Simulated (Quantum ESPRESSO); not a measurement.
## The states of the two spins in PrS

Where do the states of the two spins of PrS lie?

Program: Quantum ESPRESSO 7.5. Level of theory: PBE; plane waves with SSSP 1.3 efficiency PBE potentials, no spin-orbit coupling. Results are calculated unless marked as measured.

## (1) Starting point

Symmetry: Fm-3m, No. 225, cubic system. Conventional cell: a = 5.733 Å, b = 5.733 Å, c = 5.733 Å, α = 90.00°, β = 90.00°, γ = 90.00°. Nearest to Pr lie 6 S at 2.87 Å. Nearest to S lie 6 Pr at 2.87 Å. Farther neighbours and most contacts between anions are not listed.

The cell comes from the Crystallography Open Database.

## (2) Ground-state run

This state came out lowest in a comparison of starts that is told elsewhere.

File pw.in:

```
&CONTROL
  calculation = 'scf'
  prefix = 'pwscf'
  outdir = './tmp'
  pseudo_dir = './pseudo'
  disk_io = 'low'
/
&SYSTEM
  ibrav = 0
  celldm(1) = 8
  nat = 2
  ntyp = 2
  ecutwfc = 50
  ecutrho = 400
  nbnd = 21
  occupations = 'smearing'
  smearing = 'fd'
  degauss = 0.00999582
  nspin = 2
  starting_magnetization(1) = 0.1538
  starting_magnetization(2) = 0
/
&ELECTRONS
  conv_thr = 4d-09
  electron_maxstep = 150
  mixing_beta = 0.3
/
ATOMIC_SPECIES
Pr    140.9077 Pr.paw.z_13.atompaw.wentzcovitch.v1.2.upf
S      32.0600 s_pbe_v1.4.uspp.F.UPF
CELL_PARAMETERS alat
   0.0000000000000    0.6771361136065    0.6771361136065
   0.6771361136065    0.0000000000000    0.6771361136065
   0.6771361136065    0.6771361136065    0.0000000000000
ATOMIC_POSITIONS crystal
Pr      0.0000000000    0.0000000000    0.0000000000
S       0.5000000000    0.5000000000    0.5000000000
K_POINTS automatic
6 6 6 0 0 0
```

Started as:

```sh
OMP_NUM_THREADS=1 mpirun -n 2 pw.x -nk 2 -in pw.in > pw.out
```

Output:

```text
Program PWSCF v.7.5 starts

     file Pr.paw.z_13.atompaw.wentzcovitch.v1.2.upf: wavefunction(s)  6S 0P 5D 0D 0F renormalized
     Message from routine setup:
     using ibrav=0 with symmetry is DISCOURAGED, use correct ibrav instead

     K-points division:     npool     =       2
     Subspace diagonalization in iterative solution of the eigenvalue problem:

     bravais-lattice index     =            0
     lattice parameter (alat)  =       8.0000  a.u.
     unit-cell volume          =     317.9273 (a.u.)^3
     number of atoms/cell      =            2
     number of atomic types    =            2
     number of electrons       =        19.00
     number of Kohn-Sham states=           21
     kinetic-energy cutoff     =      50.0000  Ry
     charge density cutoff     =     400.0000  Ry
     scf convergence threshold =      4.0E-09
     mixing beta               =       0.3000
     number of iterations used =            8  plain     mixing
     Exchange-correlation=  SLA  PW   PBX  PBC
                           (   1   4   3   4   0   0   0)

     celldm(1)=   8.000000  celldm(2)=   0.000000  celldm(3)=   0.000000
     celldm(4)=   0.000000  celldm(5)=   0.000000  celldm(6)=   0.000000

     crystal axes: (cart. coord. in units of alat)
               a(1) = (   0.000000   0.677136   0.677136 )
               a(2) = (   0.677136   0.000000   0.677136 )
               a(3) = (   0.677136   0.677136   0.000000 )

     reciprocal axes: (cart. coord. in units 2 pi/alat)
               b(1) = ( -0.738404  0.738404  0.738404 )
               b(2) = (  0.738404 -0.738404  0.738404 )
               b(3) = (  0.738404  0.738404 -0.738404 )

     PseudoPot. # 1 for Pr read from file:
     Pr.paw.z_13.atompaw.wentzcovitch.v1.2.upf
     Pseudo is Projector augmented-wave + core cor, Zval = 13.0

     PseudoPot. # 2 for S  read from file:
     s_pbe_v1.4.uspp.F.UPF
     Pseudo is Ultrasoft + core correction, Zval =  6.0

     atomic species   valence    mass     pseudopotential
     Pr               13.00   140.90770     Pr( 1.00)
     S                 6.00    32.06000     S ( 1.00)

     Starting magnetic structure
     atomic species   magnetization
     Pr              0.154
     S               0.000

     48 Sym. Ops., with inversion, found

   Cartesian axes

     site n.     atom                  positions (alat units)
         1        Pr     tau(   1) = (   0.0000000   0.0000000   0.0000000  )
         2        S      tau(   2) = (   0.6771361   0.6771361   0.6771361  )

     number of k points=    16  Fermi-Dirac smearing, width (Ry)=  0.0100
                       cart. coord. in units 2pi/alat
        k(    1) = (   0.0000000   0.0000000   0.0000000), wk =   0.0046296
        k(    2) = (   0.1230673   0.1230673  -0.1230673), wk =   0.0370370
        k(    3) = (   0.2461347   0.2461347  -0.2461347), wk =   0.0370370
        k(    4) = (  -0.3692020  -0.3692020   0.3692020), wk =   0.0185185
        k(    5) = (   0.2461347  -0.0000000   0.0000000), wk =   0.0277778
        [... 11 further k-points ...]

     Dense  grid:    43143 G-vectors     FFT dimensions: (  50,  50,  50)

     Smooth grid:    15089 G-vectors     FFT dimensions: (  36,  36,  36)

     Generating pointlists ...
     new r_m :   0.2793 (alat units)  2.2345 (a.u.) for type    1
     new r_m :   0.2793 (alat units)  2.2345 (a.u.) for type    2

     Initial potential from superposition of free atoms

     starting charge      18.9925, renormalised to      19.0000
     Starting wfcs are   36 randomized atomic wfcs
     Checking if some PAW data can be deallocated...

     Self-consistent Calculation

     iteration #  1     ecut=    50.00 Ry     beta= 0.30
     Davidson diagonalization with overlap
     ethr =  1.00E-02,  avg # of iterations =  3.4

     Threshold (ethr) on eigenvalues was too large:
     Diagonalizing with lowered threshold

     Davidson diagonalization with overlap
     ethr =  6.37E-04,  avg # of iterations =  3.6

     total energy              =    -532.73543647 Ry
     estimated scf accuracy    <       0.10115574 Ry

     total magnetization       =     2.44 Bohr mag/cell
     absolute magnetization    =     2.51 Bohr mag/cell

     iteration #  2     ecut=    50.00 Ry     beta= 0.30
     Davidson diagonalization with overlap
     ethr =  5.32E-04,  avg # of iterations =  2.1

     total energy              =    -532.73893992 Ry
     estimated scf accuracy    <       0.06501013 Ry

     total magnetization       =     2.03 Bohr mag/cell
     absolute magnetization    =     2.09 Bohr mag/cell

     [... further iterations left out ...]

     iteration # 19     ecut=    50.00 Ry     beta= 0.30
     Davidson diagonalization with overlap
     ethr =  7.44E-10,  avg # of iterations =  1.5

     total energy              =    -532.76299204 Ry
     estimated scf accuracy    <       0.00000002 Ry

     total magnetization       =     2.35 Bohr mag/cell
     absolute magnetization    =     2.43 Bohr mag/cell

     iteration # 20     ecut=    50.00 Ry     beta= 0.30
     Davidson diagonalization with overlap
     ethr =  1.10E-10,  avg # of iterations =  2.0

     Magnetic moment per site  (integrated on atomic sphere of radius R)
     atom   1 (R=0.279)  charge= 10.0205  magn=  2.1353
     atom   2 (R=0.279)  charge=  5.3670  magn= -0.0323

     End of self-consistent calculation

     [... lines left out ...]
     the Fermi energy is    12.2770 ev

!    total energy              =    -532.76299216 Ry
     estimated scf accuracy    <          2.3E-10 Ry
     smearing contrib. (-TS)   =      -0.03679630 Ry
     internal energy E=F+TS    =    -532.72619586 Ry

     The total energy is F=E-TS. E is the sum of the following terms:
     one-electron contribution =      -8.14621043 Ry
     hartree contribution      =      18.11798699 Ry
     xc contribution           =     -20.75129205 Ry
     ewald contribution        =    -102.44386551 Ry
     one-center paw contrib.   =    -419.50281487 Ry

     total magnetization       =     2.35 Bohr mag/cell
     absolute magnetization    =     2.43 Bohr mag/cell

     convergence has been achieved in  20 iterations

=------------------------------------------------------------------------------=
   JOB DONE.
=------------------------------------------------------------------------------=
```

Wall time 55 s (2 MPI ranks of Arm Neoverse V2, shared host); peak memory 0.55 GiB; 1.8 min of CPU time.

Spin moment in the atom's sphere by atom:

```
atom  spin moment in the atom's sphere (μB)
 Pr1                                   2.14
  S2                                  -0.03
```

Read from the output:

- smearing term TS: 0.5006 eV
- magnetization: 2.354 μB
- absolute magnetization: 2.433 μB
- final state: ferromagnetic

## (3) Projected density of states

File projwfc.in:

```
&PROJWFC
  prefix = 'pwscf'
  outdir = './tmp'
  filpdos = 'pdos'
  ngauss = 0
  degauss = 0.01
  DeltaE = 0.05
  Emin = 3.28
  Emax = 17.28
/
```

Started as:

```sh
OMP_NUM_THREADS=1 mpirun -n 2 projwfc.x -nk 2 -in projwfc.in > projwfc.out
```

Output:

```text
[banner, memory and clock lines left out]
Program PROJWFC v.7.5 starts

     [... lines left out ...]
     file Pr.paw.z_13.atompaw.wentzcovitch.v1.2.upf: wavefunction(s)  6S 0P 5D 0D 0F renormalized

     IMPORTANT: XC functional enforced from input :
     Exchange-correlation= PBE
                           (   1   4   3   4   0   0   0)
     Any further DFT definition will be discarded
     Please, verify this is what you really want

     G-vector sticks info

     Gaussian broadening (read from input): ngauss,degauss=   0    0.010000

     Calling projwave ....

  Problem Sizes
  natomwfc =           36
  nbnd     =           21
  nkstot   =           32
  npwx     =         1917
  nkb      =           50

     Atomic states used for projection
     (read from pseudopotential files):

     state #   1: atom   1 (Pr ), wfc  1 (l=0 m= 1)
     state #   2: atom   1 (Pr ), wfc  2 (l=0 m= 1)
     state #   3: atom   1 (Pr ), wfc  3 (l=1 m= 1)
     state #   4: atom   1 (Pr ), wfc  3 (l=1 m= 2)
     state #   5: atom   1 (Pr ), wfc  3 (l=1 m= 3)
     state #   6: atom   1 (Pr ), wfc  4 (l=1 m= 1)
     state #   7: atom   1 (Pr ), wfc  4 (l=1 m= 2)
     state #   8: atom   1 (Pr ), wfc  4 (l=1 m= 3)
     state #   9: atom   1 (Pr ), wfc  5 (l=2 m= 1)
     state #  10: atom   1 (Pr ), wfc  5 (l=2 m= 2)
     state #  11: atom   1 (Pr ), wfc  5 (l=2 m= 3)
     state #  12: atom   1 (Pr ), wfc  5 (l=2 m= 4)
     state #  13: atom   1 (Pr ), wfc  5 (l=2 m= 5)
     state #  14: atom   1 (Pr ), wfc  6 (l=2 m= 1)
     state #  15: atom   1 (Pr ), wfc  6 (l=2 m= 2)
     state #  16: atom   1 (Pr ), wfc  6 (l=2 m= 3)
     state #  17: atom   1 (Pr ), wfc  6 (l=2 m= 4)
     state #  18: atom   1 (Pr ), wfc  6 (l=2 m= 5)
     state #  19: atom   1 (Pr ), wfc  7 (l=3 m= 1)
     state #  20: atom   1 (Pr ), wfc  7 (l=3 m= 2)
     state #  21: atom   1 (Pr ), wfc  7 (l=3 m= 3)
     state #  22: atom   1 (Pr ), wfc  7 (l=3 m= 4)
     state #  23: atom   1 (Pr ), wfc  7 (l=3 m= 5)
     state #  24: atom   1 (Pr ), wfc  7 (l=3 m= 6)
     state #  25: atom   1 (Pr ), wfc  7 (l=3 m= 7)
     state #  26: atom   1 (Pr ), wfc  8 (l=3 m= 1)
     state #  27: atom   1 (Pr ), wfc  8 (l=3 m= 2)
     state #  28: atom   1 (Pr ), wfc  8 (l=3 m= 3)
     state #  29: atom   1 (Pr ), wfc  8 (l=3 m= 4)
     state #  30: atom   1 (Pr ), wfc  8 (l=3 m= 5)
     state #  31: atom   1 (Pr ), wfc  8 (l=3 m= 6)
     state #  32: atom   1 (Pr ), wfc  8 (l=3 m= 7)
     state #  33: atom   2 (S  ), wfc  1 (l=0 m= 1)
     state #  34: atom   2 (S  ), wfc  2 (l=1 m= 1)
     state #  35: atom   2 (S  ), wfc  2 (l=1 m= 2)
     state #  36: atom   2 (S  ), wfc  2 (l=1 m= 3)

 [... projections of the bands left out ...]

Lowdin Charges:

     Atom #   1: total charge =  13.0334, s =  2.2804, p =  5.9197, d =  2.1483, f =  2.6851
                 spin up      =   7.7181, s =  1.1454,
                 spin up      =   7.7181, p =  2.9608, pz=  0.9869, px=  0.9869, py=  0.9869,
                 spin up      =   7.7181, d =  1.1698, dz2=  0.2322, dxz=  0.2351, dyz=  0.2351, dx2-y2=  0.2322, dxy=  0.2351,
                 spin up      =   7.7181, f =  2.4421, fz3=  0.4016, fxz2=  0.3215, fyz2=  0.3215, fzx2-zy2=  0.2734, fxyz=  0.4172, fx3-3xy2=  0.3535, f3yx2-y3=  0.3535,
                 spin down    =   5.3153, s =  1.1350,
                 spin down    =   5.3153, p =  2.9588, pz=  0.9863, px=  0.9863, py=  0.9863,
                 spin down    =   5.3153, d =  0.9785, dz2=  0.2164, dxz=  0.1819, dyz=  0.1819, dx2-y2=  0.2164, dxy=  0.1819,
                 spin down    =   5.3153, f =  0.2429, fz3=  0.0433, fxz2=  0.0359, fyz2=  0.0359, fzx2-zy2=  0.0314, fxyz=  0.0188, fx3-3xy2=  0.0389, f3yx2-y3=  0.0389,
                 polarization =   2.4029, s =  0.0104, p =  0.0020, d =  0.1913, f =  2.1992
     Atom #   2: total charge =   5.9099, s =  1.5597, p =  4.3502, d =  0.0000, f =  0.0000
                 spin up      =   2.9201, s =  0.7774,
                 spin up      =   2.9201, p =  2.1427, pz=  0.7142, px=  0.7142, py=  0.7142,
                 spin up      =   2.9201, d =  0.0000, dz2=  0.0000, dxz=  0.0000, dyz=  0.0000, dx2-y2=  0.0000, dxy=  0.0000,
                 spin up      =   2.9201, f =  0.0000, fz3=  0.0000, fxz2=  0.0000, fyz2=  0.0000, fzx2-zy2=  0.0000, fxyz=  0.0000, fx3-3xy2=  0.0000, f3yx2-y3=  0.0000,
                 spin down    =   2.9898, s =  0.7822,
                 spin down    =   2.9898, p =  2.2076, pz=  0.7359, px=  0.7359, py=  0.7359,
                 spin down    =   2.9898, d =  0.0000, dz2=  0.0000, dxz=  0.0000, dyz=  0.0000, dx2-y2=  0.0000, dxy=  0.0000,
                 spin down    =   2.9898, f =  0.0000, fz3=  0.0000, fxz2=  0.0000, fyz2=  0.0000, fzx2-zy2=  0.0000, fxyz=  0.0000, fx3-3xy2=  0.0000, f3yx2-y3=  0.0000,
                 polarization =  -0.0697, s = -0.0048, p = -0.0649, d =  0.0000, f =  0.0000
     Spilling Parameter:   0.0030
```

Wall time 2.7 s (2 MPI ranks); peak memory 0.24 GiB.

The density of states has structure finer than the step of the table below, so its rows give means over 0.5 eV, whole bins alone (the curve runs from -9.00 to 5.05 eV). Peaks (eV: height): up -4.30: 2.5, 0.10: 17.1; down -3.65: 2.33, 1.65: 12.1, 3.95: 2.25; Pr1 f up 0.10: 16.5; Pr1 f down 1.65: 11.6; S2 p up -5.45: 0.547, -5.00: 1.01, -4.30: 1.74, -3.80: 1.54.

Gaussian broadening of 0.136 eV on the SCF mesh. Density of states against energy, zero at the Fermi level; means over each step; values in states/eV/cell:

```
energy (eV)      up    down  Pr1 f up  Pr1 f down  S2 p up  S2 p down
       -6.5       0       0         0           0   4.7e-6          0
       -6.0  0.0355  0.0160         0           0   0.0200    0.00938
       -5.5   0.502   0.309   0.00481     0.00206    0.298      0.190
       -5.0   0.935   0.969    0.0167      0.0123    0.598      0.629
       -4.5    1.44    1.14    0.0265      0.0146    0.989      0.790
       -4.0    2.05    1.97    0.0673      0.0393     1.44       1.41
       -3.5   0.966    1.40    0.0774      0.0595    0.683       1.03
       -3.0  0.0734   0.193    0.0109      0.0176   0.0538      0.149
       -2.5       0  2.0e-5         0           0        0     1.3e-5
       -2.0  0.0229       0         0           0        0          0
       -1.5  0.0854  0.0283   0.00741      2.9e-5  0.00120          0
       -1.0   0.357  0.0879     0.102     0.00395   0.0137    0.00192
       -0.5    1.21   0.220     0.809      0.0213   0.0142     0.0127
        0.0    9.54   0.564      9.10       0.103   0.0204     0.0265
        0.5    3.21   0.471      2.98       0.194   0.0690     0.0116
        1.0   0.749    1.63     0.352        1.06   0.0655     0.0162
        1.5   0.674    8.58     0.131        8.11   0.0560     0.0195
        2.0   0.965    3.57     0.115        3.19   0.0863     0.0570
        2.5   0.798    1.32    0.0315       0.602   0.0267     0.0891
        3.0    1.24    1.09    0.0321       0.214    0.111     0.0548
        3.5    1.69    1.31    0.0237       0.109    0.158      0.105
        4.0    1.04    1.62    0.0104      0.0652   0.0675      0.143
        4.5    1.38    1.06   0.00667      0.0297    0.109     0.0670
```

## (4) What came out

| Property | Result |
| --- | --- |
| state | ferromagnetic |
| largest moment in a sphere | 2.14 μB |

The most distinct maxima of the density of states (up) lie at -4.30 and 0.10 eV, the highest at 0.103 eV. These are Kohn–Sham states without spin–orbit coupling, on the mesh of the self-consistent run. Open 4f shells have many stationary orbital fillings, so the state need not be the lowest, and spin-only moments miss the orbital part. Without a U the 4f states are treated as itinerant, which they seldom are. Energies are free energies at an electronic temperature of 1580 K, which lowers moments and differences where the moments are itinerant.

[Logs and program files are shortened in this print: banners, set-up blocks, solver, clock and traceback lines can be left out without a mark of their own.]

[Logs are printed without paths, hosts, clocks, repeated set-up lines and the standing remarks that a program may print on its own settings, such as how far it seeks lower states.]

[Hosts, paths, dates, database ids (printed as entryN), source tags and the programs' standing remarks are cut or masked in the printed files.]

[Where a cell is said to come from a database of computed structures, the database is the Materials Project.]
